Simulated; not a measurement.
# YF3 (Pnma):V_F (site 2), thermodynamic levels from a 64-atom cell

Charge states of V_F (site 2) in YF3 (Pnma), set against the band edges. Model: a cell of 64 host atoms with 1 F taken out.

Method: place-levels on PBEsol runs: charge-transition levels and formation energies with image-charge correction and potential alignment at the atomic sites.

### Step 1. The starting structure

The cell holds 63 atoms: 16 Y and 47 F. Its edges and angles: a = 9.320 Å, b = 9.320 Å, c = 8.738 Å, α = 90.0°, β = 90.0°, γ = 85.6°. It derives from YF3 (space group Pnma). Nearest the centre at fractional (0.614, 0.449, 0.689): Y36 at 2.28 Å, Y40 at 2.28 Å, Y37 at 2.30 Å, F47 at 2.50 Å, F42 at 2.56 Å, F22 at 2.57 Å, F28 at 2.58 Å, F59 at 2.58 Å.

Coordinates:

```xyz
63
Lattice="6.3310 6.8394 0.0000 -6.3310 6.8394 0.0000 0.0000 0.0000 8.7381" Properties=species:S:1:pos:R:3 pbc="T T T"
Y    -2.3368    5.1295    4.1010
Y     3.9943    5.1295    4.1010
Y    -0.8287    1.7098    1.9165
Y    -0.8287    8.5492    1.9165
Y     0.8287    5.1295    2.4525
Y     0.8287   11.9689    2.4525
Y    -3.9943    8.5492    0.2680
Y     2.3368    8.5492    0.2680
F     1.0450    2.9878    1.6515
F     1.0450    9.8272    1.6515
F     2.1205    3.8515    3.8360
F     2.1205   10.6909    3.8360
F    -2.1205    7.2712    0.5330
F     4.2105    7.2712    0.5330
F    -1.0450    6.4075    2.7175
F     5.2860    6.4075    2.7175
F    -3.0192    8.5492    2.5753
F     3.3118    8.5492    2.5753
F    -0.1463    5.1295    0.3908
F    -0.1463   11.9689    0.3908
F     0.1463    1.7098    3.9782
F     0.1463    8.5492    3.9782
F    -3.3118    5.1295    1.7937
F     3.0192    5.1295    1.7937
F    -5.2860    7.2712    1.6515
F     1.0450    7.2712    1.6515
F    -4.2105    6.4075    3.8360
F     2.1205    6.4075    3.8360
F    -2.1205    2.9878    0.5330
F    -2.1205    9.8272    0.5330
F    -1.0450    3.8515    2.7175
F    -1.0450   10.6909    2.7175
Y    -2.3368    5.1295    8.4700
Y     3.9943    5.1295    8.4700
Y    -0.8287    1.7098    6.2855
Y    -0.8287    8.5492    6.2855
Y     0.8287    5.1295    6.8216
Y     0.8287   11.9689    6.8216
Y    -3.9943    8.5492    4.6370
Y     2.3368    8.5492    4.6370
F     1.0450    2.9878    6.0206
F     1.0450    9.8272    6.0206
F     2.1205    3.8515    8.2051
F     2.1205   10.6909    8.2051
F    -2.1205    7.2712    4.9020
F     4.2105    7.2712    4.9020
F    -1.0450    6.4075    7.0865
F     5.2860    6.4075    7.0865
F    -3.0192    8.5492    6.9444
F     3.3118    8.5492    6.9444
F    -0.1463    5.1295    4.7598
F    -0.1463   11.9689    4.7598
F     0.1463    1.7098    8.3472
F     0.1463    8.5492    8.3472
F    -3.3118    5.1295    6.1627
F     3.0192    5.1295    6.1627
F    -5.2860    7.2712    6.0206
F    -4.2105    6.4075    8.2051
F     2.1205    6.4075    8.2051
F    -2.1205    2.9878    4.9020
F    -2.1205    9.8272    4.9020
F    -1.0450    3.8515    7.0865
F    -1.0450   10.6909    7.0865
```

Screening for the image-charge correction: ε∞ = (2.82, 2.74, 2.68), ε0 = (10.04, 9.91, 15.72), computed on the host (DFPT, PBEsol).

The cell's shortest repeat is 8.7 Å.

### Step 2. Charge states

Levels follow from differences of total energies between charge states, each relaxed by itself.

The atoms start from small random displacements. Forces are taken at the zone centre alone. The cell holds 1 electron more than the neutral one, with a uniform background that keeps it neutral on the whole.

One state's input; the others differ in charge, spin, start and seed, and in occupations where the table says so.

The input, qm1.relax/input.yaml:

```yaml
crystal:
  lattice:
    - [6.33103599, 6.83936157, 0.0]
    - [-6.33103599, 6.83936157, 0.0]
    - [0.0, 0.0, 4.36903083]
  atoms:
    - { symbol: "Y", position: [0.19045052, 0.55954948, 0.93865484] }
    - { symbol: "Y", position: [0.69045052, 0.05954948, 0.93865484] }
    - { symbol: "Y", position: [0.05954948, 0.19045052, 0.43865484] }
    - { symbol: "Y", position: [0.55954948, 0.69045052, 0.43865484] }
    - { symbol: "Y", position: [0.44045052, 0.30954948, 0.56134516] }
    - { symbol: "Y", position: [0.94045052, 0.80954948, 0.56134516] }
    - { symbol: "Y", position: [0.30954948, 0.94045052, 0.06134516] }
    - { symbol: "Y", position: [0.80954948, 0.44045052, 0.06134516] }
    - { symbol: F, position: [0.30095837, 0.13589914, 0.37800919] }
    - { symbol: F, position: [0.80095837, 0.63589913, 0.37800919] }
    - { symbol: F, position: [0.44904163, 0.11410086, 0.87800919] }
    - { symbol: F, position: [0.94904163, 0.61410087, 0.87800919] }
    - { symbol: F, position: [0.36410086, 0.69904163, 0.12199081] }
    - { symbol: F, position: [0.86410086, 0.19904163, 0.12199081] }
    - { symbol: F, position: [0.38589914, 0.55095837, 0.62199081] }
    - { symbol: F, position: [0.88589914, 0.05095837, 0.62199081] }
    - { symbol: F, position: [0.38655222, 0.86344778, 0.58945129] }
    - { symbol: F, position: [0.88655222, 0.36344778, 0.58945129] }
    - { symbol: F, position: [0.36344778, 0.38655222, 0.08945129] }
    - { symbol: F, position: [0.86344778, 0.88655222, 0.08945129] }
    - { symbol: F, position: [0.13655222, 0.11344778, 0.91054871] }
    - { symbol: F, position: [0.63655222, 0.61344778, 0.91054871] }
    - { symbol: F, position: [0.11344778, 0.63655222, 0.41054871] }
    - { symbol: F, position: [0.61344778, 0.13655222, 0.41054871] }
    - { symbol: F, position: [0.11410086, 0.94904163, 0.37800919] }
    - { symbol: F, position: [0.61410087, 0.44904163, 0.37800919] }
    - { symbol: F, position: [0.13589914, 0.80095837, 0.87800919] }
    - { symbol: F, position: [0.63589913, 0.30095837, 0.87800919] }
    - { symbol: F, position: [0.05095837, 0.38589914, 0.12199081] }
    - { symbol: F, position: [0.55095837, 0.88589914, 0.12199081] }
    - { symbol: F, position: [0.19904163, 0.36410086, 0.62199081] }
    - { symbol: F, position: [0.69904163, 0.86410086, 0.62199081] }
  supercell: [1, 1, 2]
  defects: [{ vacancy: 57 }]
total_charge: -1
basis:
  ecutwfc: 420
  xc_grid: 2
hamiltonian:
  xc: pbesol
kpoints:
  mp_grid: { grid: [1, 1, 1] }
scf:
  occupations: { method: fixed }
  max_iter: 80
output:
  forces: true
  charged_corrections: { epsilon: [2.82, 2.74, 2.68], static_epsilon: [10.04, 9.91, 15.72] }
relax:
  f_tol: 0.01
  max_steps: 80
  random_displacement: { seed: 5032 }
checkpoint:
  write: "../qm1.relax.run"
  compress: false
  write_wavefunctions: true
  write_every: 100000
```

Run with:

```console
$ dft run input.yaml --threads 4 --pin off --max-ram 6594MiB --backend cpu --events-out ev --progress --plain --runs-dir out
```

The relaxed structure is kept and the sampling changed to a 2×2×2 shifted mesh.

The run of this state that the levels use, under PBEsol:

The input, qm1.point/input.yaml:

```yaml
crystal:
  checkpoint: "../qm1.relax.run"
  host: checkpoint
total_charge: -1
basis:
  ecutwfc: 420
  xc_grid: 2
hamiltonian:
  xc: pbesol
kpoints:
  mp_grid: { grid: [2, 2, 2], shift: [0.5, 0.5, 0.5] }
scf:
  occupations: { method: fermi_dirac, width: 0.01 }
  max_iter: 80
output:
  forces: true
  eigenvalues: true
  charged_corrections:
    epsilon: [2.82, 2.74, 2.68]
    static_epsilon: [10.04, 9.91, 15.72]
    defect_position: [0.614242, 0.448697, 0.690678]
  eigenstates: { localisation: true }
  populations: true
  band_densities: [{ bands: [v1, v1] }, { bands: [c1, c1] }]
  write_density: true
  write_potential: true
  volumetric_format: npy
checkpoint:
  read: "../qm1.relax.run"
  write: "../qm1.point.run"
  compress: false
  write_wavefunctions: false
  write_every: 100000
```

Relaxations under PBEsol at the zone centre alone; times on 4 threads of Intel Xeon Platinum 8375C at 2.90GHz (Ice Lake), shared host:

```
charge  moment (μB)  occupations    outcome  steps  largest displacement against the far atoms (Å)  time
    −1            0        fixed  converged      8                                            0.14  29 s
     0            1        fixed  converged      5                                            0.07  34 s
    +1            0        fixed  converged      6                                            0.33  20 s
```

Single points under PBEsol at a 2×2×2 shifted mesh; times on 4 threads of Intel Xeon Platinum 8375C at 2.90GHz (Ice Lake), shared host:

```
charge  moment (μB)  occupations    outcome  time
    −1            0  fermi-dirac  converged  39 s
     0            1  fermi-dirac  converged  84 s
    +1            0  fermi-dirac  converged  38 s
```

Distances (Å) from the ideal centre to the nearest atoms after relaxation with PBEsol:

```
charge  moment (μB)      1.      2.      3.      4.      5.      6.
    −1            0  Y 2.17  Y 2.18  Y 2.20  F 2.51  F 2.56  F 2.57
     0            1  Y 2.28  Y 2.28  Y 2.30  F 2.43  F 2.52  F 2.53
    +1            0  F 2.16  F 2.36  F 2.41  F 2.41  Y 2.42  Y 2.42
```

### Step 3. place-levels, PBEsol

A charged cell interacts with its images and the background, and its potential has another zero than the host's. place-levels removes the first by a point-charge model, screened by the static dielectric constant since the ions have relaxed around the charge, and the second by comparing potentials at atoms far from the defect.

The host is a run of the defect-free crystal in the same cutoffs, grids and k-points, so that basis and sampling errors cancel in part in the differences. The host is run in a cell of 32 atoms on a matching mesh. Its band edges are searched through the zone by a band path, so the gap is smaller than, or equal to, that on the mesh. Chemical potentials are energies per atom of F (F2 molecule), run with the same functional and cutoff.

The input, levels.point.yaml:

```yaml
host:
  run: host.point.run
states: [qm1.point.run, q0_M1.point.run, qp1.point.run]
geometry_from:
  qm1.point.run: qm1.relax.run
  q0_M1.point.run: q0_M1.relax.run
  qp1.point.run: qp1.relax.run
  host.point.run: host.relax.run
chemical_potentials:
  F:
    energy: -797.642924
    dataset: <sha256 of the dataset>
```

Run with:

```console
$ dft place-levels levels.point.yaml -- --threads 4 --pin off --max-ram 6594MiB
```

Numbers of over 12 decimals in the logs are rounded to 6 here.

What it wrote:

```text
[... repeated set-up lines and file paths are left out, and long positions are rounded to six places ...]
(+1/0) 5.756 eV above the valence edge, 2.130 eV under the conduction edge
(0/-1) 6.564 eV above the valence edge, 1.321 eV under the conduction edge
formation energy of charge +1: +0.672 eV with the Fermi level at the valence edge
formation energy of charge 0: +6.428 eV with the Fermi level at the valence edge
formation energy of charge -1: +12.992 eV with the Fermi level at the valence edge
  edges by pbesol, gap 7.885 eV; the host is sampled to repeats of 25.32 Å
  the defect's cells are sampled to repeats of 25.32 Å, like sampling
  charge +1: -98481.4462 eV with its correction of +0.057 eV, at epsilon [10.04, 9.91, 15.72], aligned at sites: -0.1306 eV, mean over 34 atomic sites at or beyond 4.37 Å from the host's site at [0.6141, 0.4490, 0.6890] by the defect at [0.6142, 0.4487, [...]
  charge 0: +0.000 eV for its dipole among its images, +0.000 omitted
  charge -1: -98458.0197 eV with its correction of +0.278 eV, at epsilon [10.04, 9.91, 15.72], aligned at sites: -0.0904 eV, mean over 34 atomic sites at or beyond 4.37 Å from the host's site at [0.6141, 0.4490, 0.6890] by the defect at [0.6142, 0.4487, [...]
  of states[2] (qp1.point.run): how wide its charge is, is not read beside other atoms or cores, and a band state would take no correction. [...]
  of states[0] (qm1.point.run): how wide its charge is, is not read beside other atoms or cores, and a band state would take no correction. [...]
```

Elapsed: 0.2 s, on 4 threads of Intel Xeon Platinum 8375C at 2.90GHz (Ice Lake), shared host.

Under PBEsol the gap is 7.89 eV, (+1/0) 5.76, (0/−1) 6.56 eV.

Levels between the charges placed, in eV above the valence top:

```
        gap (eV)  (+1/0)  (0/−1)
PBEsol      7.89    5.76    6.56
```

Corrections by state:

```
charge  moment (μB)  image terms and alignment (eV)  band filling (eV)                                 ε used  over the lowest of its charge, as the program ranks them, band filling apart (eV)
    +1          0.0                           0.057                  -  principal values (9.91, 10.04, 15.72)                                                                              0.000
     0          1.0                           0.000                  -                                      -                                                                              0.000
    −1          0.0                           0.278                  -  principal values (9.91, 10.04, 15.72)                                                                              0.000
```

From the program's caveats on the states, each cut to its opening words:

- charge +1, −1: how wide its charge is, is not read beside other atoms or cores, and a band state would take no correction
- charge +1: its displacements don't fall off away from the defect: farther atoms stand 0.03 Å off the host's places
- charge −1: its displacements don't fall off away from the defect: farther atoms stand 0.028 Å off the host's places

Chemical potentials of the elements' reference phases, run alike. Formation energy by charge state (elemental references; gap 7.89 eV):

```
charge  at valence top (eV)  at conduction bottom (eV)  correction included (eV)
    +1                 0.67                       8.56                      0.06
     0                 6.43                       6.43                      0.00
    −1                12.99                       5.11                      0.28
```

```json
{"Fermi level (eV)": "0.00", "lowest formation energy (eV)": "0.67"}
{"Fermi level (eV)": "0.72", "lowest formation energy (eV)": "1.39"}
{"Fermi level (eV)": "1.43", "lowest formation energy (eV)": "2.10"}
{"Fermi level (eV)": "2.15", "lowest formation energy (eV)": "2.82"}
{"Fermi level (eV)": "2.87", "lowest formation energy (eV)": "3.54"}
{"Fermi level (eV)": "3.58", "lowest formation energy (eV)": "4.25"}
{"Fermi level (eV)": "4.30", "lowest formation energy (eV)": "4.98"}
{"Fermi level (eV)": "5.02", "lowest formation energy (eV)": "5.69"}
{"Fermi level (eV)": "5.74", "lowest formation energy (eV)": "6.41"}
{"Fermi level (eV)": "6.45", "lowest formation energy (eV)": "6.43"}
{"Fermi level (eV)": "7.17", "lowest formation energy (eV)": "5.82"}
{"Fermi level (eV)": "7.89", "lowest formation energy (eV)": "5.11"}
```

### Step 4. The same at the relaxations' own k-points

The relaxations' own energies give the levels at their sampling, for comparison.

The input, levels.relax_mesh.yaml:

```yaml
host:
  run: host.relax.run
states: [qm1.relax.run, q0_M1.relax.run, qp1.relax.run]
chemical_potentials:
  F:
    energy: -797.642924
    dataset: <sha256 of the dataset>
```

Run with:

```console
$ dft place-levels levels.relax_mesh.yaml -- --threads 4 --pin off --max-ram 6594MiB
```

What it wrote:

```text
(+1/0) 5.720 eV above the valence edge, 2.167 eV under the conduction edge
(0/-1) 6.480 eV above the valence edge, 1.407 eV under the conduction edge
formation energy of charge +1: +0.676 eV with the Fermi level at the valence edge
formation energy of charge 0: +6.396 eV with the Fermi level at the valence edge
formation energy of charge -1: +12.876 eV with the Fermi level at the valence edge
  edges by pbesol, gap 7.887 eV; the host is sampled to repeats of 8.74 Å
[... the lines on each state left out ...]
```

Elapsed: 0.11 s, on 4 threads.

Levels between neighbouring charges, in eV above the valence top:

```
                       gap (eV)  (+1/0)  (0/−1)
the zone centre alone      7.89    5.72    6.48
 a 2×2×2 shifted mesh      7.89    5.76    6.56
```

Going from the zone centre alone to a 2×2×2 shifted mesh moves the levels that carry no band-filling term by up to 0.08 eV and formation energies against the elements by up to 0.12 eV.

### Step 5. Levels against the band edges, r2SCAN

r2SCAN on the same structure is run to see how far the result rests on the functional, though not on the errors that semilocal functionals share; the sampling changes too, to the zone centre alone, so differences hold both changes.

The input, qm1.r2scan/input.yaml:

```yaml
crystal:
  checkpoint: "../qm1.relax.run"
  host: checkpoint
total_charge: -1
basis:
  ecutwfc: 500
  xc_grid: 2
hamiltonian:
  xc: r2scan
kpoints:
  mp_grid: { grid: [1, 1, 1] }
scf:
  occupations: { method: fermi_dirac, width: 0.01 }
  max_iter: 80
output:
  forces: true
  eigenvalues: true
  charged_corrections:
    epsilon: [2.82, 2.74, 2.68]
    static_epsilon: [10.04, 9.91, 15.72]
    defect_position: [0.614242, 0.448697, 0.690678]
checkpoint:
  write: "../qm1.r2scan.run"
  compress: false
  write_wavefunctions: false
  write_every: 100000
```

Run time: 9.4 s. Hardware: 4 threads; peak memory 1.4 GiB.

The input, levels.r2scan.yaml:

```yaml
host:
  run: host.r2scan.run
states: [qm1.r2scan.run, q0_M1.r2scan.run, qp1.r2scan.run]
geometry_from:
  qm1.r2scan.run: qm1.relax.run
  q0_M1.r2scan.run: q0_M1.relax.run
  qp1.r2scan.run: qp1.relax.run
  host.r2scan.run: host.relax.run
chemical_potentials:
  F:
    energy: -806.855705
    dataset: <sha256 of the dataset>
```

Run with:

```console
$ dft place-levels levels.r2scan.yaml -- --threads 4 --pin off --max-ram 6594MiB
```

What it wrote:

```text
(+1/0) 6.205 eV above the valence edge, 2.545 eV under the conduction edge
(0/-1) 7.185 eV above the valence edge, 1.565 eV under the conduction edge
formation energy of charge +1: +0.588 eV with the Fermi level at the valence edge
formation energy of charge 0: +6.793 eV with the Fermi level at the valence edge
formation energy of charge -1: +13.978 eV with the Fermi level at the valence edge
  edges by r2scan, gap 8.750 eV; the host is sampled to repeats of 8.74 Å
[... the lines on each state left out ...]
```

The job ended after 0.19 s (4 threads).

Under r2SCAN the gap is 8.75 eV, (+1/0) 6.21, (0/−1) 7.18 eV.

### Step 6. A changed set-up

A choice is tested by changing it alone.

levels.try0.yaml is levels.point.yaml with these lines changed:

```diff
+epsilon: 3.65
+static_epsilon: 15.44
```

Run with:

```console
$ dft place-levels levels.try0.yaml -- --threads 4 --pin off --max-ram 6594MiB
```

What it wrote:

```text
(+1/0) 5.780 eV above the valence edge, 2.105 eV under the conduction edge
(0/-1) 6.540 eV above the valence edge, 1.346 eV under the conduction edge
formation energy of charge +1: +0.647 eV with the Fermi level at the valence edge
formation energy of charge 0: +6.428 eV with the Fermi level at the valence edge
formation energy of charge -1: +12.967 eV with the Fermi level at the valence edge
  edges by pbesol, gap 7.885 eV; the host is sampled to repeats of 25.32 Å
[... the lines on each state left out ...]
```

Run time: 0.2 s. Hardware: 4 threads of Intel Xeon Platinum 8375C at 2.90GHz (Ice Lake), shared host.

The change: single dielectric constants in place of the tensors, a third over their means.

Levels in eV above the valence top; the changed ones are not the defect's:

```
           gap (eV)  (+1/0)  (0/−1)
  changed      7.89    5.78    6.54
as set up      7.89    5.76    6.56
```

The largest shift is 0.02 eV.

### Step 7. Side by side

Levels between neighbouring charges, in eV above each run's own valence top:

```
                                                gap (eV)  (+1/0)  (0/−1)  CPU time a state at this stage (restarts are quicker than cold starts)
                    PBEsol, 2×2×2 shifted mesh      7.89    5.76    6.56                                                                 3.4 min
r2SCAN on PBEsol structures, zone centre alone      8.75    6.21    7.18                                                                    64 s
```

### Step 8. Outcome

```yaml
gap_of_the_host: 7.89 eV (PBEsol)
level_plus_1_over_0: 5.76 eV above the valence top
level_0_minus_1: 6.56 eV above the valence top
lowest_of_the_charges_placed_just_above_the_valence_top_0p02_ev: +1
lowest_of_the_charges_placed_just_below_the_conduction_bottom_0p02_ev: −1
lowest_formation_energy_at_mid_gap_of_the_charges_run_elemental_references: 4.61 eV
```

**Reading.** Of the charges placed (−1, 0 and +1), the lowest changes at 5.76 eV (+1/0) and 6.56 eV (0/−1) above the valence top, in a gap of 7.89 eV. Charges above +1 and below −1 were not placed, so these runs say nothing of levels that involve them. States placed: +1 at 0 μB; 0 at 1 μB; −1 at 0 μB. Other spin states or structures, where not listed, weren't placed. Going from the zone centre alone to a 2×2×2 shifted mesh moves the levels that carry no band-filling term by up to 0.08 eV and formation energies against the elements by up to 0.12 eV. Limits: the images are only 8.7 Å apart; PBEsol makes the gap too small and tends to spread out bound carriers; where a gas molecule sets a chemical potential or the host's formation energy, its binding is uncorrected.

[Logs are printed without paths, hosts, clocks, repeated set-up lines and the standing remarks that a program may print on its own settings, such as how far it seeks lower states.]

[Hosts, paths, dates, database ids (printed as entryN), source tags and the programs' standing remarks are cut or masked in the printed files.]

[Where a table of states has a column of steps, it counts the stored structures, which are thinned; the runs took as many ionic steps or more.]

[A defect's name tells the site on which it was built; relaxed atoms can leave that site.]

[For some hosts the program warned that the k-mesh of the response run may be too coarse for force constants and the static dielectric constant; such warnings are not shown here.]
